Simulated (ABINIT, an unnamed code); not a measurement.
# Excitons of MgS (Niningerite) on ever denser meshes, part 3 of 3

How far does the k mesh set the exciton binding of MgS (Niningerite)?

ABINIT 10.8.3.22 (patched build) and the unnamed code; LDA and many-body steps on it, plane waves. Known limits of the many-body steps: not at the basis limit; coarse k mesh; bindings not settled in the k mesh.

So far. Step 9 (Dielectric constant by perturbation theory): The field response gives a mean ε∞ of 5.59, which the model screening below takes as its input. Step 11 (Empty states on the mesh, 6×6×6 mesh, 22 bands): On this mesh the gap is 2.644 eV.

## 12. Denser, shifted k mesh (6×6×6)

This step: Bethe-Salpeter equation on LDA with a scissors shift, plane waves, norm-conserving pseudopotentials.

Input file run.abi:

```
acell 3*1.0 Angstrom
rprim 
  0.000000000000 2.601650000000 2.601650000000
  2.601650000000 0.000000000000 2.601650000000
  2.601650000000 2.601650000000 0.000000000000
ntypat 2
znucl 12 16
natom 2
typat 1 2
xred 
  0.000000000000 0.000000000000 0.000000000000
  0.500000000000 0.500000000000 0.500000000000
pp_dirpath "pseudos"
pseudos "Mg.upf, S.upf"
ecut 38
ngkpt 6 6 6
nshiftk 1
shiftk 0.11 0.21 0.31
kptopt 3
chksymbreak 0
istwfk *1
occopt 1
irdwfk 1
optdriver 99
bs_calctype 1
mbpt_sciss 1.733 eV
bs_loband 6
nband 11
bs_exchange_term 1
bs_coulomb_term 21
bs_coupling 0
bs_algorithm 2
bs_freq_mesh 0 11 0.1 eV
zcut 0.15 eV
ecuteps 3
ecutwfn 19
inclvkb 2
mdf_epsinf 5.59
irdden 1
bs_haydock_niter 300
bs_haydock_tol -0.02 0
indata_prefix "in"
outdata_prefix "out"
tmpdata_prefix "tmp"
```

On the command line:

```sh
$ abinit run.abi > log
```

Numbers of over 12 decimals in the logs are rounded to 6 here.

The program printed:

```text
.Version 10.8.3.22 of ABINIT. v10.8.2 released Aug 2026.

 Symmetries : space group Fm -3 m (#225); Bravais cF (face-center cubic)
[... echo of the input left out ...]
== DATASET  1 ==================================================================
-   mpi_nproc: 1, omp_nthreads: -1 (-1 if OMP is not activated)

--- !DatasetInfo
iteration_state: {dtset: 1, }
dimensions: {natom: 2, nkpt: 216, mband: 11, nsppol: 1, nspinor: 1, nspden: 1, mpw: 950, }
cutoff_energies: {ecut:  19.0, pawecutdg:  -1.0, }
[...]
0.1000   5.8330   0.0041   4.7716   0.0018   5.1830   0.0026
   0.2000   5.8371   0.0082   4.7734   0.0037   5.1856   0.0052
[...]
0.8000   5.9202   0.0340   4.8106   0.0151   5.2386   0.0216
   0.9000   5.9444   0.0387   4.8213   0.0170   5.2539   0.0245

== END DATASET(S) ==============================================================
================================================================================

 -outvars: echo values of variables after computation  --------
           etotal      0.0000000000E+00
            nband          11
             nkpt         216
          spgroup         225
 [... the other variables as echoed above ...]

 Calculation completed.
```

This step gave:

```yaml
direct_gap_of_the_transition_levels: 5.370 eV
transitions_in_the_window: 1944
coulomb_term_of_one_mesh_cell: 0.3722 eV
```

The ε₂ has structure finer than the step of the table below, so its rows give means over 0.5 eV, whole bins alone (the curve runs from 0 to 10.9 eV). Peaks (eV: height): BSE 6.30: 20.8, 7.10: 12.3, 9.00: 6.91; no electron-hole interaction 6.90: 14.1, 7.70: 17.7, 9.30: 10.3; Kohn-Sham, no shift 5.10: 14.0, 6.00: 17.4, 7.60: 10.2.

Mean over the three Cartesian directions of q; broadening 0.15 eV; transition window only. Limits: finite bands, cutoff and mesh; exciton not shown settled in the k mesh. The ε₂ by photon energy; means over each step:

| photon energy (eV) | BSE | no electron-hole interaction | Kohn-Sham, no shift |
| --- | --- | --- | --- |
| 0.5 | 0.0132 | 0.00928 | 0.0207 |
| 1.0 | 0.0274 | 0.0191 | 0.0437 |
| 1.5 | 0.0438 | 0.0300 | 0.0718 |
| 2.0 | 0.0640 | 0.0428 | 0.110 |
| 2.5 | 0.0909 | 0.0586 | 0.170 |
| 3.0 | 0.130 | 0.0795 | 0.298 |
| 3.5 | 0.192 | 0.109 | 0.942 |
| 4.0 | 0.309 | 0.154 | 1.39 |
| 4.5 | 0.670 | 0.236 | 3.94 |
| 5.0 | 2.41 | 0.518 | 11.0 |
| 5.5 | 4.51 | 1.26 | 10.9 |
| 6.0 | 14.4 | 2.42 | 15.5 |
| 6.5 | 14.6 | 7.11 | 8.97 |
| 7.0 | 10.9 | 11.8 | 7.40 |
| 7.5 | 7.96 | 13.9 | 9.85 |
| 8.0 | 4.58 | 12.4 | 8.38 |
| 8.5 | 5.21 | 7.21 | 5.81 |
| 9.0 | 6.75 | 8.79 | 3.43 |
| 9.5 | 5.90 | 9.55 | 2.19 |
| 10.0 | 5.13 | 6.87 | 1.42 |
| 10.5 | 3.21 | 4.56 | 0.968 |

## 13. Empty states on the mesh, 8×8×8 mesh, 22 bands

This step: DFT, LDA, plane waves, norm-conserving pseudopotentials.

Input file run.abi:

```
acell 3*1.0 Angstrom
rprim 
  0.000000000000 2.601650000000 2.601650000000
  2.601650000000 0.000000000000 2.601650000000
  2.601650000000 2.601650000000 0.000000000000
ntypat 2
znucl 12 16
natom 2
typat 1 2
xred 
  0.000000000000 0.000000000000 0.000000000000
  0.500000000000 0.500000000000 0.500000000000
pp_dirpath "pseudos"
pseudos "Mg.upf, S.upf"
ecut 38
ngkpt 8 8 8
nshiftk 1
shiftk 0.11 0.21 0.31
kptopt 3
chksymbreak 0
iscf -2
irdden 1
istwfk *1
nband 22
nbdbuf 4
tolwfr 1e-09
nstep 60
prtvol 0
indata_prefix "in"
outdata_prefix "out"
tmpdata_prefix "tmp"
```

On the command line:

```sh
$ abinit run.abi > log
```

The program printed:

```text
.Version 10.8.3.22 of ABINIT. v10.8.2 released Aug 2026.

 Symmetries : space group Fm -3 m (#225); Bravais cF (face-center cubic)
[... echo of the input left out ...]
== DATASET  1 ==================================================================
-   mpi_nproc: 1, omp_nthreads: -1 (-1 if OMP is not activated)

--- !DatasetInfo
iteration_state: {dtset: 1, }
dimensions: {natom: 2, nkpt: 512, mband: 22, nsppol: 1, nspinor: 1, nspden: 1, mpw: 2697, }
cutoff_energies: {ecut:  38.0, pawecutdg:  -1.0, }
[...]
-2.57042   -1.37271   -1.37271   -1.37271   -0.31292    0.14833    0.15083    0.15130
   0.28243    0.43732    0.44033    0.44077    0.52188    0.52682    0.60984    0.62769
   0.62789    0.63315    0.91975    1.08820    1.08938    1.09284
 prteigrs : prtvol=0 or 1, do not print more k-points.

== END DATASET(S) ==============================================================
================================================================================

 -outvars: echo values of variables after computation  --------
            nband          22
             nkpt         512
          spgroup         225
 [... the other variables as echoed above ...]

 Calculation completed.
```

Numbers from this step:

```
gap                                                           : 2.607 eV
k of the valence top                                          : 0.0138, 0.0263, 0.0388
k of the conduction bottom                                    : 0.0138, -0.4737, -0.4612
least direct gap                                              : 3.568 eV
k points computed                                             : 512
lowest point of the top converged band, above the valence top : 13.11 eV
```

On this mesh the gap is 2.607 eV.

## 14. Denser, shifted k mesh (8×8×8)

This step: Bethe-Salpeter equation on LDA with a scissors shift, plane waves, norm-conserving pseudopotentials.

Changes to run.abi since step 13:

```diff
@@ -20,10 +20,23 @@
 chksymbreak 0
-iscf -2
+istwfk *1
+occopt 1
+irdwfk 1
+optdriver 99
+bs_calctype 1
+mbpt_sciss 1.733 eV
+bs_loband 6
+nband 11
+bs_exchange_term 1
+bs_coulomb_term 21
+bs_coupling 0
+bs_algorithm 2
+bs_freq_mesh 0 11 0.1 eV
+zcut 0.15 eV
+ecuteps 3
+ecutwfn 19
+inclvkb 2
+mdf_epsinf 5.59
 irdden 1
-istwfk *1
-nband 22
-nbdbuf 4
-tolwfr 1e-09
-nstep 60
-prtvol 0
+bs_haydock_niter 300
+bs_haydock_tol -0.02 0
 indata_prefix "in"
```

On the command line:

```sh
$ abinit run.abi > log
```

The program printed:

```text
.Version 10.8.3.22 of ABINIT. v10.8.2 released Aug 2026.

 Symmetries : space group Fm -3 m (#225); Bravais cF (face-center cubic)
[... echo of the input left out ...]
== DATASET  1 ==================================================================
-   mpi_nproc: 1, omp_nthreads: -1 (-1 if OMP is not activated)

--- !DatasetInfo
iteration_state: {dtset: 1, }
dimensions: {natom: 2, nkpt: 512, mband: 11, nsppol: 1, nspinor: 1, nspden: 1, mpw: 954, }
cutoff_energies: {ecut:  19.0, pawecutdg:  -1.0, }
[...]
0.1000   5.7494   0.0039   4.7151   0.0018   5.1105   0.0025
   0.2000   5.7533   0.0078   4.7169   0.0036   5.1130   0.0050
[...]
0.8000   5.8329   0.0325   4.7529   0.0146   5.1639   0.0207
   0.9000   5.8560   0.0370   4.7632   0.0165   5.1786   0.0235

== END DATASET(S) ==============================================================
================================================================================

 -outvars: echo values of variables after computation  --------
           etotal      0.0000000000E+00
            nband          11
             nkpt         512
          spgroup         225
 [... the other variables as echoed above ...]

 Calculation completed.
```

Numbers from this step:

```yaml
direct_gap_of_the_transition_levels: 5.301 eV
transitions_in_the_window: 4608
coulomb_term_of_one_mesh_cell: 0.2791 eV
```

## 15. Window without empty bands

Changes to run.abi since step 14:

```diff
@@ -15,6 +15,6 @@
 ecut 38
-ngkpt 8 8 8
+ngkpt 4 4 4
 nshiftk 1
-shiftk 0.11 0.21 0.31
-kptopt 3
+shiftk 0 0 0
+kptopt 1
 chksymbreak 0
@@ -27,16 +27,13 @@
 bs_loband 6
-nband 11
+nband 8
 bs_exchange_term 1
-bs_coulomb_term 21
+bs_coulomb_term 11
 bs_coupling 0
-bs_algorithm 2
-bs_freq_mesh 0 11 0.1 eV
+bs_algorithm 1
+bs_freq_mesh 0 8 0.05 eV
 zcut 0.15 eV
-ecuteps 3
+ecuteps 4
 ecutwfn 19
 inclvkb 2
-mdf_epsinf 5.59
-irdden 1
-bs_haydock_niter 300
-bs_haydock_tol -0.02 0
+irdscr 1
 indata_prefix "in"
```

On the command line:

```sh
$ abinit run.abi > log
```

The program printed:

```text
.Version 10.8.3.22 of ABINIT. v10.8.2 released Aug 2026.

 Symmetries : space group Fm -3 m (#225); Bravais cF (face-center cubic)
================================================================================
 Values of the parameters that define the memory need of the present run
     intxc =       0    ionmov =       0      iscf =       7    lmnmax =       6
     lnmax =       6     mgfft =      30  mpssoang =       3    mqgrid =    3001
     natom =       2  nloc_mem =       1    nspden =       1   nspinor =       1
    nsppol =       1      nsym =      48    n1xccc =    2501    ntypat =       2
    occopt =       1   xclevel =       1
-    mband =           8        mffmem =           1         mkmem =           8
       mpw =         960          nfft =       27000          nkpt =           8
================================================================================
  Rough estimation (10% accuracy) of disk space for files :
================================================================================

--------------------------------------------------------------------------------
------------- Echo of variables that govern the present computation ------------
--------------------------------------------------------------------------------
 -outvars: echo values of preprocessed input variables --------
            acell      1.8897261259E+00  1.8897261259E+00  1.8897261259E+00 Bohr

     bs_algorithm           1
     bs_freq_mesh      0.00000000E+00  2.93994577E-01  1.83746611E-03 Hartree
        bs_loband           6
      chksymbreak           0
             ecut      1.90000000E+01 Hartree
          ecuteps      4.00000000E+00 Hartree
          ecutwfn      1.90000000E+01 Hartree
-          fftalg         112
           irdscr           1
[...]
--- Pseudopotential description ------------------------------------------------
- Mg Generated using ONCVPSP code by D. R. Hamann
- 12.00000  10.00000  180309                  znucl, zion, pspdat
12 -1012 1 -1 1510                            pspcod,pspxc,lmax,lloc,mmax
     nproj     2     2     0
  pspatm : epsatm=    9.23542517
         --- l  ekb(1:nproj) -->
[...]
pspatm: atomic psp has been read  and splines computed

- S Generated using ONCVPSP code by D. R. Hamann
- 16.00000   6.00000  180309                  znucl, zion, pspdat
12 -1012 2 -1 1132                            pspcod,pspxc,lmax,lloc,mmax
     nproj     2     2     2
  pspatm : epsatm=    8.64647033
         --- l  ekb(1:nproj) -->
[...]
1    3.264508    0.889325
             2   -2.858321   -0.603195
 pspatm: atomic psp has been read  and splines computed

   2.86110328E+02                                ecore*ucvol(ha*bohr**3)
--------------------------------------------------------------------------------

 ==== K-mesh for the wavefunctions ====
 Number of points in the irreducible wedge :     8
 Reduced coordinates and weights :

     1)     0.00000000E+00  0.00000000E+00  0.00000000E+00       0.01563
     2)     2.50000000E-01  0.00000000E+00  0.00000000E+00       0.12500
     3)     5.00000000E-01  0.00000000E+00  0.00000000E+00       0.06250
[...]
Together with 48 symmetry operations and time-reversal symmetry
 yields    64 points in the full Brillouin Zone.

 ==== Q-mesh for the screening function ====
 Number of points in the irreducible wedge :     8
 Reduced coordinates and weights :

[...]
7)     5.00000000E-01  5.00000000E-01  0.00000000E+00       0.04688
     8)    -2.50000000E-01  5.00000000E-01  2.50000000E-01       0.09375

 Together with 48 symmetry operations and time-reversal symmetry
 yields    64 points in the full Brillouin Zone.

--- !ERROR
message: |
    BSp%nbnds cannot be smaller than homo
    while BSp%nbnds = 8 and Dtset%nelect =    16.00

--- from the log ---
BSp%nbnds cannot be smaller than homo
    while BSp%nbnds = 8 and Dtset%nelect =    16.00
```

The run stopped with an error.

The program's words: BSp%nbnds cannot be smaller than homo while BSp%nbnds = 8 and Dtset%nelect =    16.00

The fault put into this input: window without empty bands.

## 16. The runs together

| run | mesh | transitions | broadening (eV) | direct gap (eV) | lowest state (eV) | binding (eV) | mesh cell's term (eV) | tallest peak (eV) | height |
| --- | --- | --- | --- | --- | --- | --- | --- | --- | --- |
| excitons | 4×4×4 | 576 | 0.15 | 5.209 | 4.739 | 0.471 | 0.479 | 6.10 | 33.9 |
| triplet (no exchange term) | 4×4×4 | 384 | 0.15 | 5.209 | 4.709 | 0.500 | 0.479 | - | - |
| beyond Tamm-Dancoff | 4×4×4 | 384 | 0.15 | 5.209 | 4.740 | 0.469 | 0.479 | 6.10 | 32.5 |
| RPA with local fields (no direct term) | 4×4×4 | 576 | 0.15 | 5.209 | - | - | - | 7.20 | 23.2 |
| model screening | 4×4×4 | 576 | 0.15 | 5.209 | - | - | 0.558 | 6.10 | 31.7 |
| denser, shifted k mesh (6×6×6) | 6×6×6 | 1944 | 0.15 | 5.370 | - | - | 0.372 | 6.30 | 20.8 |
| denser, shifted k mesh (8×8×8) | 8×8×8 | 4608 | 0.15 | 5.301 | - | - | 0.279 | 6.40 | 18.0 |

## 17. Summary of results

```
excitons                               : lowest state 4.739 eV (not settled in the k mesh)
triplet (no exchange term)             : lowest state 4.709 eV (not settled in the k mesh)
beyond Tamm-Dancoff                    : lowest state 4.740 eV (not settled in the k mesh)
RPA with local fields (no direct term) : tallest peak 7.2 eV
model screening                        : tallest peak 6.1 eV
denser, shifted k mesh (6×6×6)         : tallest peak 6.3 eV
denser, shifted k mesh (8×8×8)         : tallest peak 6.4 eV
```

In words: On the 4×4×4 mesh the lowest exciton lies at 4.739 eV, 0.471 eV below the direct gap; one cell of the mesh carries a screened Coulomb term of 0.48 eV, so this binding is not shown settled. Triplet (no exchange term), against «excitons (4×4×4)»: the lowest state moves by −0.030 eV (keys changed: nband, bs_exchange_term and bs_freq_mesh). Triplets are dark. Beyond Tamm-Dancoff, against «excitons (4×4×4)»: the lowest state stays within 0.01 eV (keys changed: nband, bs_coupling and bs_freq_mesh). RPA with local fields (no direct term), against «excitons (4×4×4)»: the tallest peak goes from 6.10 eV to 7.20 eV (keys changed: bs_coulomb_term, bs_algorithm, bs_haydock_niter and bs_haydock_tol). Model screening, against «excitons (4×4×4)»: the tallest peak stays (keys changed: bs_coulomb_term, bs_algorithm, irdscr, mdf_epsinf, irdden, bs_haydock_niter and bs_haydock_tol). Denser, shifted k mesh (6×6×6), against «model screening (4×4×4)»: the tallest peak goes from 6.10 eV to 6.30 eV (keys changed: ngkpt, shiftk, kptopt and ecuteps). Denser, shifted k mesh (8×8×8), against «denser, shifted k mesh (6×6×6)»: the tallest peak goes from 6.30 eV to 6.40 eV (keys changed: ngkpt). For «beyond Tamm-Dancoff» the program prints the energy to 0.01 eV alone, so further digits and smaller shifts mean nothing. A rigid shift treats all transitions alike. In the G0W0 table the openings from the upper filled bands to the empty bands at the same k run from +1.60 to +1.82 eV (median +1.75), where the shift is +1.73 eV, so peaks stand off by such differences. Lines within a few meV of each other can be one level split by numerical noise, or distinct levels. Screening is static and electronic alone, and only transitions inside the band window count. The 4×4×4 mesh is coarse for this cell, which bears on the long-range parts of exchange and screening.

[Paths, hosts, dates, memory and timing lines, banners, echoed tables and standing remarks are left out of the program output.]

[Logs are printed without paths, hosts, clocks, repeated set-up lines and the standing remarks that a program may print on its own settings, such as how far it seeks lower states.]

[Runs of the session that timed out or met a known fault of the program may be left out.]

[Hosts, paths, dates, database ids (printed as entryN), source tags and the programs' standing remarks are cut or masked in the printed files.]

[G0W0 gaps are taken among the corrected bands and points alone; a level outside them can change the order at an edge.]

[Where the unnamed code stands beside ABINIT at settings called matched, ABINIT's density can come from a denser mesh and the files from another edition; pairs whose starting gaps differed by over 0.03 eV were left out, so agreement reads better than it is.]
